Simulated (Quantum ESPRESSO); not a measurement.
**YS (Fm-3m): potentials for phonons**

Wanted: the same phonon run on YS (Fm-3m) at several levels.

Program: Quantum ESPRESSO 7.5. Level of theory: DFT LDA, scalar-relativistic, plane waves, PseudoDojo norm-conserving pseudopotentials. Results are calculated unless marked as measured.

### Step 1. Starting point

Symmetry: Fm-3m, No. 225, cubic system. The conventional cell has a = 5.487 Å, b = 5.487 Å, c = 5.487 Å, α = 90.00°, β = 90.00°, γ = 90.00°. Y has 6 S at 2.74 Å nearest. Nearest to S lie 6 Y at 2.74 Å. Farther neighbours and most contacts between anions are not listed.

Coordinates:

```cif
data_structure
_symmetry_space_group_name_H-M 'Fm-3m'
_symmetry_Int_Tables_number 225
_cell_length_a 5.4873
_cell_length_b 5.4873
_cell_length_c 5.4873
_cell_angle_alpha 90.000
_cell_angle_beta 90.000
_cell_angle_gamma 90.000
_cell_volume 165.23
loop_
_atom_site_label
_atom_site_type_symbol
_atom_site_symmetry_multiplicity
_atom_site_Wyckoff_symbol
_atom_site_fract_x
_atom_site_fract_y
_atom_site_fract_z
_atom_site_occupancy
Y1 Y 4 b 0.50000 0.00000 0.00000 1
S1 S 4 a 0.00000 0.00000 0.00000 1
```

### Step 2. A first look

Before anything dear is run, a loose run with smearing shows whether this is a metal and how far the cell is from rest.

probe.in reads:

```
&CONTROL
  calculation = 'scf'
  prefix      = 'x'
  outdir      = './tmp'
  pseudo_dir  = './pseudo'
  tprnfor     = .true.
  tstress     = .true.
  verbosity   = 'high'
/
&SYSTEM
  ibrav       = 0
  nat         = 2
  ntyp        = 2
  ecutwfc     = 72.0
  occupations = 'smearing'
  smearing    = 'gaussian'
  degauss     = 0.01
/
&ELECTRONS
  conv_thr         = 1.0d-07
  mixing_beta      = 0.7
  electron_maxstep = 100
/
ATOMIC_SPECIES
 Y      88.9058  Y.upf
 S      32.0600  S.upf
CELL_PARAMETERS angstrom
     0.000000000    2.743650000    2.743650000
     2.743650000    0.000000000    2.743650000
     2.743650000    2.743650000    0.000000000
ATOMIC_POSITIONS crystal
 Y      0.500000000   0.500000000   0.500000000
 S      0.000000000   0.000000000   0.000000000
K_POINTS automatic
 6 6 6 0 0 0
```

The run is started by

```
$ OMP_NUM_THREADS=1 mpirun -n 4 pw.x -nk 4 -in probe.in > probe.out
```

What it wrote:

```text
[banners, grids, parts of the stress and lines that vanish by symmetry left out]
Program PWSCF v.7.5
     Message from routine setup:
     using ibrav=0 with symmetry is DISCOURAGED, use correct ibrav instead
[...]
kinetic-energy cutoff     =      72.0000  Ry
     charge density cutoff     =     288.0000  Ry
     scf convergence threshold =      1.0E-07
[...]
Exchange-correlation= SLA  PW   NOGX NOGC
                           (   1   4   0   0   0   0   0)
[...]
48 Sym. Ops., with inversion, found
[...]
(     0          1          0      )
                  (     0          0          1      )
[...]
( -0.0000000  1.0000000  0.0000000 )
                  ( -0.0000000  0.0000000  1.0000000 )
[...]
(     1          0         -1      )
                  (     0          0         -1      )
[...]
(  0.0000000 -1.0000000 -0.0000000 )
[...]
(    -1          1          0      )
                  (     0          1         -1      )
[...]
( -1.0000000  0.0000000 -0.0000000 )
                  ( -0.0000000  1.0000000 -0.0000000 )
[...]
number of k points=    16  Gaussian smearing, width (Ry)=  0.0100
[...]
End of self-consistent calculation
[...]
the Fermi energy is    12.4204 ev
!    total energy              =    -104.15865098 Ry
[...]
convergence has been achieved in   8 iterations
[...]
atom    1 type  1   force =    -0.00000000    0.00000000    0.00000000
     atom    2 type  2   force =     0.00000000   -0.00000000   -0.00000000
[...]
Total force =     0.000000     Total SCF correction =     0.000000
[...]
total   stress  (Ry/bohr**3)                   (kbar)     P=      -39.68
[...]
XML data file, charge density, pseudopotentials, collected wavefunctions

   JOB DONE.
```

It took 5 s on 4 MPI ranks of Arm Neoverse N1, shared host.

Read from the output:

* volume per atom: 20.65 Å³
* pressure: -3.968 GPa
* gap on the k-mesh: 0 eV

No gap opens on this mesh, so smearing is kept; the start stands at -4.0 GPa.

### Step 3. Relaxation

The relaxation runs at a cutoff a fifth above that of the response, since stress converges more slowly with the basis than frequencies do. Forces and stress are brought to rest with tight thresholds.

relax.in reads:

```
&CONTROL
  calculation   = 'vc-relax'
  prefix        = 'x'
  outdir        = './tmp'
  pseudo_dir    = './pseudo'
  tprnfor       = .true.
  tstress       = .true.
  forc_conv_thr = 2.0d-05
  etot_conv_thr = 1.0d-07
  nstep         = 40
/
&SYSTEM
  ibrav       = 0
  nat         = 2
  ntyp        = 2
  ecutwfc     = 86
  occupations = 'smearing'
  smearing    = 'mv'
  degauss     = 0.02
/
&ELECTRONS
  conv_thr         = 1.0d-11
  mixing_beta      = 0.7
  electron_maxstep = 100
/
&IONS
/
&CELL
  press_conv_thr = 0.2
/
ATOMIC_SPECIES
 Y      88.9058  Y.upf
 S      32.0600  S.upf
CELL_PARAMETERS angstrom
     0.000000000    2.743650000    2.743650000
     2.743650000    0.000000000    2.743650000
     2.743650000    2.743650000    0.000000000
ATOMIC_POSITIONS crystal
 Y      0.500000000   0.500000000   0.500000000
 S      0.000000000   0.000000000   0.000000000
K_POINTS automatic
 12 12 12 0 0 0
```

The run is started by

```
$ OMP_NUM_THREADS=1 mpirun -n 4 pw.x -nk 4 -in relax.in > relax.out
```

What it wrote:

```text
[banners, grids, parts of the stress and lines that vanish by symmetry left out]
[banner, memory and clock lines left out]
Program PWSCF v.7.5

[...]
kinetic-energy cutoff     =      86.0000  Ry
     charge density cutoff     =     344.0000  Ry
     scf convergence threshold =      1.0E-11
[...]
energy convergence thresh.=      1.0E-07
     force convergence thresh. =      2.0E-05
     press convergence thresh. =      2.0E-01
     Exchange-correlation= SLA  PW   NOGX NOGC
                           (   1   4   0   0   0   0   0)
[...]
48 Sym. Ops., with inversion, found
[...]
number of k points=    72  Marzari-Vanderbilt smearing, width (Ry)=  0.0200
[...]
End of self-consistent calculation
[...]
the Fermi energy is    12.3165 ev
!    total energy              =    -104.15674557 Ry
[...]
convergence has been achieved in  12 iterations
[...]
atom    1 type  1   force =    -0.00000000    0.00000000    0.00000000
     atom    2 type  2   force =     0.00000000    0.00000000    0.00000000
     Total force =     0.000000     Total SCF correction =     0.000000
[...]
total   stress  (Ry/bohr**3)                   (kbar)     P=      -39.22
[...]
number of bfgs steps    =   0
[...]
CELL_PARAMETERS (angstrom)
[...]
ATOMIC_POSITIONS (crystal)
Y                0.5000000000        0.5000000000        0.5000000000
S                0.0000000000        0.0000000000        0.0000000000
[...]
New effective cutoffs (rho, wfc):  348.28   87.14
[...]
End of self-consistent calculation
[...]
the Fermi energy is    12.5815 ev
!    total energy              =    -104.15786118 Ry
[...]
convergence has been achieved in   7 iterations
[...]
atom    1 type  1   force =    -0.00000000    0.00000000    0.00000000
     atom    2 type  2   force =     0.00000000   -0.00000000   -0.00000000
     Total force =     0.000000     Total SCF correction =     0.000000
[...]
total   stress  (Ry/bohr**3)                   (kbar)     P=      -19.70
[...]
number of bfgs steps    =   1
[...]
CELL_PARAMETERS (angstrom)
[...]
ATOMIC_POSITIONS (crystal)
Y                0.5000000000        0.5000000000        0.5000000000
S               -0.0000000000       -0.0000000000        0.0000000000
[...]
New effective cutoffs (rho, wfc):  352.92   88.30
[...]
End of self-consistent calculation
[...]
the Fermi energy is    12.8473 ev
!    total energy              =    -104.15820203 Ry
[...]
convergence has been achieved in   8 iterations
[...]
atom    1 type  1   force =     0.00000000    0.00000000    0.00000000
     atom    2 type  2   force =     0.00000000    0.00000000   -0.00000000
     Total force =     0.000000     Total SCF correction =     0.000000
[...]
total   stress  (Ry/bohr**3)                   (kbar)     P=        1.40
[...]
number of bfgs steps    =   2
[...]
CELL_PARAMETERS (angstrom)
[...]
ATOMIC_POSITIONS (crystal)
[...]
New effective cutoffs (rho, wfc):  352.61   88.22
[...]
End of self-consistent calculation
[...]
the Fermi energy is    12.8297 ev
!    total energy              =    -104.15820365 Ry
[...]
convergence has been achieved in   6 iterations
[...]
atom    1 type  1   force =     0.00000000   -0.00000000    0.00000000
     atom    2 type  2   force =     0.00000000    0.00000000   -0.00000000
     Total force =     0.000000     Total SCF correction =     0.000000
[...]
total   stress  (Ry/bohr**3)                   (kbar)     P=       -0.04
[...]
number of bfgs steps    =   3
[...]
small trust_radius: resetting bfgs history
[...]
CELL_PARAMETERS (angstrom)
[...]
ATOMIC_POSITIONS (crystal)
[...]
New effective cutoffs (rho, wfc):  352.62   88.23
[...]
End of self-consistent calculation
[...]
the Fermi energy is    12.8300 ev
!    total energy              =    -104.15820365 Ry
[...]
convergence has been achieved in   3 iterations
[...]
atom    1 type  1   force =     0.00000000    0.00000000   -0.00000000
     atom    2 type  2   force =     0.00000000    0.00000000   -0.00000000
     Total force =     0.000000     Total SCF correction =     0.000000
[...]
total   stress  (Ry/bohr**3)                   (kbar)     P=       -0.02
[...]
bfgs converged in   5 scf cycles and   4 bfgs steps
[...]
End of BFGS Geometry Optimization
     Final enthalpy           =    -104.1582036524 Ry
     File ./tmp/x.bfgs deleted, as requested
[...]
CELL_PARAMETERS (angstrom)
[...]
ATOMIC_POSITIONS (crystal)
Y                0.5000000000        0.5000000000        0.5000000000
S               -0.0000000000       -0.0000000000        0.0000000000
[...]
Final scf calculation at the relaxed structure.
[...]
kinetic-energy cutoff     =      86.0000  Ry
     charge density cutoff     =     344.0000  Ry
     scf convergence threshold =      1.0E-13
[...]
press convergence thresh. =      2.0E-01
     Exchange-correlation= SLA  PW   NOGX NOGC
                           (   1   4   0   0   0   0   0)
[...]
48 Sym. Ops., with inversion, found
[...]
number of k points=    72  Marzari-Vanderbilt smearing, width (Ry)=  0.0200
[...]
c_bands:  1 eigenvalues not converged
     c_bands:  1 eigenvalues not converged
     c_bands:  1 eigenvalues not converged
[...]
End of self-consistent calculation
[...]
the Fermi energy is    12.8300 ev
!    total energy              =    -104.15819999 Ry
[...]
convergence has been achieved in  14 iterations
[...]
atom    1 type  1   force =    -0.00000000    0.00000000   -0.00000000
     atom    2 type  2   force =     0.00000000   -0.00000000    0.00000000
     Total force =     0.000000     Total SCF correction =     0.000000
[...]
total   stress  (Ry/bohr**3)                   (kbar)     P=       -0.01
[...]
XML data file, charge density, pseudopotentials, collected wavefunctions
```

Wall time 3.1 min (4 MPI ranks); 13 min of CPU time.

Relaxation path:

```tsv
step	energy less that of the first step (eV)	largest force (eV/Å)	pressure (GPa)	volume (Å³)
1	0.0000	0.0000	-3.92	41.31
2	-0.0152	0.0000	-1.97	40.49
3	-0.0198	0.0000	0.14	39.69
4	-0.0198	0.0000	0.00	39.74
5	-0.0198	0.0000	0.00	39.74
6	-0.0198	0.0000	0.00	39.74
```

```tsv
conventional cell, symmetrised	before	after	change
a (Å)	5.487	5.417	-1.3 %
b (Å)	5.487	5.417	-1.3 %
c (Å)	5.487	5.417	-1.3 %
volume (Å³/atom)	20.65	19.87	-3.8 %
```

The relaxed structure:

```xyz
2
Lattice="0.0000 2.7085 2.7085 2.7085 0.0000 2.7085 2.7085 2.7085 0.0000" Properties=species:S:1:pos:R:3 pbc="T T T"
Y     2.7085    2.7085    2.7085
S     0.0000    0.0000    0.0000
```

The last row of the table of steps is pw.x's closing run on a basis chosen anew for the final cell, so its energy can jump.

Numbers from this step:

```yaml
volume_per_atom: 19.87 Å³
pressure: -0.001 GPa
```

The volume changes by -3.8 % from the cell with which this run began.

### Step 4. Self-consistent run for the response

Perturbation theory inherits every error of the wavefunctions, so the threshold is set near the limit of the arithmetic. Smearing stays on, as the first look found no gap above 0.3 eV.

scf.in reads:

```
&CONTROL
  calculation = 'scf'
  prefix      = 'x'
  outdir      = './tmp'
  pseudo_dir  = './pseudo'
  tprnfor     = .true.
  tstress     = .true.
/
&SYSTEM
  ibrav       = 0
  nat         = 2
  ntyp        = 2
  ecutwfc     = 72.0
  occupations = 'smearing'
  smearing    = 'mv'
  degauss     = 0.02
/
&ELECTRONS
  conv_thr         = 1.0d-12
  mixing_beta      = 0.7
  electron_maxstep = 100
/
ATOMIC_SPECIES
 Y      88.9058  Y.upf
 S      32.0600  S.upf
CELL_PARAMETERS angstrom
     0.000000000    2.708549388    2.708549388
     2.708549388    0.000000000    2.708549388
     2.708549388    2.708549388    0.000000000
ATOMIC_POSITIONS crystal
 Y      0.500000000   0.500000000   0.500000000
 S      0.000000000   0.000000000   0.000000000
K_POINTS automatic
 12 12 12 0 0 0
```

The run is started by

```
$ OMP_NUM_THREADS=1 mpirun -n 4 pw.x -nk 4 -in scf.in > scf.out
```

What it wrote:

```text
[banners, grids, parts of the stress and lines that vanish by symmetry left out]
[banner, memory and clock lines left out]
Program PWSCF v.7.5

[...]
kinetic-energy cutoff     =      72.0000  Ry
     charge density cutoff     =     288.0000  Ry
     scf convergence threshold =      1.0E-12
[...]
Exchange-correlation= SLA  PW   NOGX NOGC
                           (   1   4   0   0   0   0   0)
[...]
48 Sym. Ops., with inversion, found
[...]
number of k points=    72  Marzari-Vanderbilt smearing, width (Ry)=  0.0200
[...]
End of self-consistent calculation
[...]
the Fermi energy is    12.8300 ev
!    total energy              =    -104.15817743 Ry
[...]
convergence has been achieved in  12 iterations
[...]
atom    1 type  1   force =     0.00000000    0.00000000   -0.00000000
     atom    2 type  2   force =     0.00000000   -0.00000000    0.00000000
     Total force =     0.000000     Total SCF correction =     0.000000
[...]
total   stress  (Ry/bohr**3)                   (kbar)     P=       -0.15
[...]
XML data file, charge density, pseudopotentials, collected wavefunctions
```

Elapsed: 24 s, on 4 MPI ranks; 98 s of CPU time.

Read from the output:

```
pressure : -0.015 GPa
```

The cell stands at -0.015 GPa, close enough for phonons.

### Step 5. Linear response at Γ

At q = 0 one unit cell holds all displacements; symmetry groups them into irreducible representations that are solved one by one. With smeared occupations no response to a homogeneous field can be asked.

ph.in reads:

```
phonons
&INPUTPH
  prefix       = 'x'
  outdir       = './tmp'
  fildyn       = 'g.dyn'
  tr2_ph       = 1.0d-18
  alpha_mix(1) = 0.4
  nmix_ph      = 8
/
0.000000000000 0.000000000000 0.000000000000
```

The run is started by

```
$ OMP_NUM_THREADS=1 mpirun -n 4 ph.x -nk 4 -in ph.in > ph.out
```

What it wrote:

```text
[banners, grids, parts of the stress and lines that vanish by symmetry left out]
[banner, memory and clock lines left out]
Program PHONON v.7.5

     ./tmp/x.save/

     IMPORTANT: XC functional enforced from input :
     Exchange-correlation= PW
                           (   1   4   0   0   0   0   0)
     Any further DFT definition will be discarded
     Please, verify this is what you really want

     G-vector sticks info

     Reading collected, re-writing distributed wavefunctions in ./tmp/

     Number and degeneracy of irreps per q-point
       N         xq(1)         xq(2)         xq(3)   N irreps
       1   0.000000000   0.000000000   0.000000000       2
        3   3

     Calculation of q =    0.0000000   0.0000000   0.0000000

Possibly too few bands at point    1   0.00000   0.00000   0.00000

     phonons

     bravais-lattice index     =            0
     lattice parameter (alat)  =       7.2385  a.u.
     unit-cell volume          =     268.1865 (a.u.)^3
     number of atoms/cell      =            2
     number of atomic types    =            2
     kinetic-energy cut-off    =      72.0000  Ry
     charge density cut-off    =     288.0000  Ry
     convergence threshold     =      1.0E-18
     beta                      =       0.4000
     number of iterations used =            8
     Exchange-correlation= PW
                           (   1   4   0   0   0   0   0)

     celldm(1)=    7.23853  celldm(2)=    0.00000  celldm(3)=    0.00000
     celldm(4)=    0.00000  celldm(5)=    0.00000  celldm(6)=    0.00000

     crystal axes: (cart. coord. in units of alat)
               a(1) = (  0.0000  0.7071  0.7071 )
               a(2) = (  0.7071  0.0000  0.7071 )
               a(3) = (  0.7071  0.7071  0.0000 )

     reciprocal axes: (cart. coord. in units 2 pi/alat)
               b(1) = ( -0.7071  0.7071  0.7071 )
               b(2) = (  0.7071 -0.7071  0.7071 )
               b(3) = (  0.7071  0.7071 -0.7071 )

     Atoms inside the unit cell:

     Cartesian axes

     site n.  atom      mass           positions (alat units)
        1  Y      88.9058   tau(    1) = (    0.70711    0.70711    0.70711  )
        2  S      32.0600   tau(    2) = (    0.00000    0.00000    0.00000  )

     Computing dynamical matrix for
                    q = (   0.0000000   0.0000000   0.0000000 )

     49 Sym.Ops. (with q -> -q+G )

     G cutoff =  382.2381  (  22219 G-vectors)     FFT grid: ( 40, 40, 40)

     number of k points=    72  Marzari-Vanderbilt smearing, width (Ry)=  0.0200
                       cart. coord. in units 2pi/alat
        k(    1) = (   0.0000000   0.0000000   0.0000000), wk =   0.0011574
        k(    2) = (   0.0589256   0.0589256  -0.0589256), wk =   0.0092593
        k(    3) = (   0.1178511   0.1178511  -0.1178511), wk =   0.0092593
        [... further k-points left out ...]

     PseudoPot. # 1 for Y  read from file:
     ./pseudo/Y.upf
     Pseudo is Norm-conserving + core correction, Zval = 11.0
     Using radial grid of 1724 points,  6 beta functions with:
                l(1) =   0
                l(2) =   0
                l(3) =   1
                l(4) =   1
                l(5) =   2
                l(6) =   2

     PseudoPot. # 2 for S  read from file:
     ./pseudo/S.upf
     Pseudo is Norm-conserving + core correction, Zval =  6.0
     Using radial grid of 1132 points,  6 beta functions with:
                l(1) =   0
                l(2) =   0
                l(3) =   1
                l(4) =   1
                l(5) =   2
                l(6) =   2

     Mode symmetry, O_h (m-3m)  point group:

     Atomic displacements:
     There are    2 irreducible representations

     Representation     1      3 modes -  To be done

     Representation     2      3 modes -  To be done

     Alpha used in Ewald sum =   2.8000

     Representation #   1 modes #   1   2   3

     Self-consistent Calculation
      iter #   1   av.it.:   5.8
      thresh= 1.000E-02 alpha_mix =  0.400 |ddv_scf|^2 =  1.968E-07
      iter #   2   av.it.:  10.9
      thresh= 4.437E-05 alpha_mix =  0.400 |ddv_scf|^2 =  1.045E-08
      iter #   3   av.it.:  11.0
      thresh= 1.022E-05 alpha_mix =  0.400 |ddv_scf|^2 =  5.990E-10
      iter #   4   av.it.:  11.6
      thresh= 2.447E-06 alpha_mix =  0.400 |ddv_scf|^2 =  1.124E-11
      iter #   5   av.it.:  11.7
      thresh= 3.352E-07 alpha_mix =  0.400 |ddv_scf|^2 =  3.254E-13
      iter #   6   av.it.:  11.4
      thresh= 5.704E-08 alpha_mix =  0.400 |ddv_scf|^2 =  3.999E-14
      iter #   7   av.it.:  11.9
      thresh= 2.000E-08 alpha_mix =  0.400 |ddv_scf|^2 =  2.582E-16
      iter #   8   av.it.:  12.1
      thresh= 1.607E-09 alpha_mix =  0.400 |ddv_scf|^2 =  8.934E-19

     End of self-consistent calculation

     Convergence has been achieved

     Representation #   2 modes #   4   5   6

     Self-consistent Calculation
      iter #   1   av.it.:   6.8
      thresh= 1.000E-02 alpha_mix =  0.400 |ddv_scf|^2 =  9.202E-07
      iter #   2   av.it.:  11.4
      thresh= 9.593E-05 alpha_mix =  0.400 |ddv_scf|^2 =  5.307E-08
      iter #   3   av.it.:  11.4
      thresh= 2.304E-05 alpha_mix =  0.400 |ddv_scf|^2 =  1.669E-09
      iter #   4   av.it.:  11.8
      thresh= 4.085E-06 alpha_mix =  0.400 |ddv_scf|^2 =  8.373E-11
      iter #   5   av.it.:  12.1
      thresh= 9.150E-07 alpha_mix =  0.400 |ddv_scf|^2 =  1.128E-12
      iter #   6   av.it.:  11.8
      thresh= 1.062E-07 alpha_mix =  0.400 |ddv_scf|^2 =  1.288E-13
      iter #   7   av.it.:  12.4
      thresh= 3.589E-08 alpha_mix =  0.400 |ddv_scf|^2 =  3.313E-16
      iter #   8   av.it.:  11.8
      thresh= 1.820E-09 alpha_mix =  0.400 |ddv_scf|^2 =  3.146E-18
      iter #   9   av.it.:  11.7
      thresh= 1.774E-10 alpha_mix =  0.400 |ddv_scf|^2 =  9.383E-20

     End of self-consistent calculation

     Convergence has been achieved

     Number of q in the star =    1
     List of q in the star:
          1   0.000000000   0.000000000   0.000000000

     Diagonalizing the dynamical matrix

     q = (    0.000000000   0.000000000   0.000000000 )

 **************************************************************************
     freq (    1) =       0.039371 [THz] =       1.313291 [cm-1]
     freq (    2) =       0.039371 [THz] =       1.313291 [cm-1]
     freq (    3) =       0.039371 [THz] =       1.313291 [cm-1]
     freq (    4) =       9.262829 [THz] =     308.974717 [cm-1]
     freq (    5) =       9.262829 [THz] =     308.974717 [cm-1]
     freq (    6) =       9.262829 [THz] =     308.974717 [cm-1]
 **************************************************************************

     Mode symmetry, O_h (m-3m)  point group:

     freq (   1-   3) =          1.3  [cm-1]   --> T_1u G_15  G_4- I
     freq (   4-   6) =        309.0  [cm-1]   --> T_1u G_15  G_4- I
```

Elapsed: 4 min, on 4 MPI ranks; 16 min of CPU time.

Numbers from this step:

```
largest acoustic frequency at the zone centre before the sum rule : 1.31 cm⁻¹
highest optical zone-centre mode (no LO-TO term)                  : 309.0 cm⁻¹
lowest optical zone-centre mode                                   : 309.0 cm⁻¹
```

The acoustic modes at Γ come out as far as 1.3 cm⁻¹ from zero, where they should vanish, a small numerical error.

(Part 1 of 2 ends here.)

[Host names and launcher messages were left out of these logs when they were recorded.]

[Logs are printed without paths, hosts, clocks, repeated set-up lines and the standing remarks that a program may print on its own settings, such as how far it seeks lower states.]

[Hosts, paths, dates, database ids (printed as entryN), source tags and the programs' standing remarks are cut or masked in the printed files.]
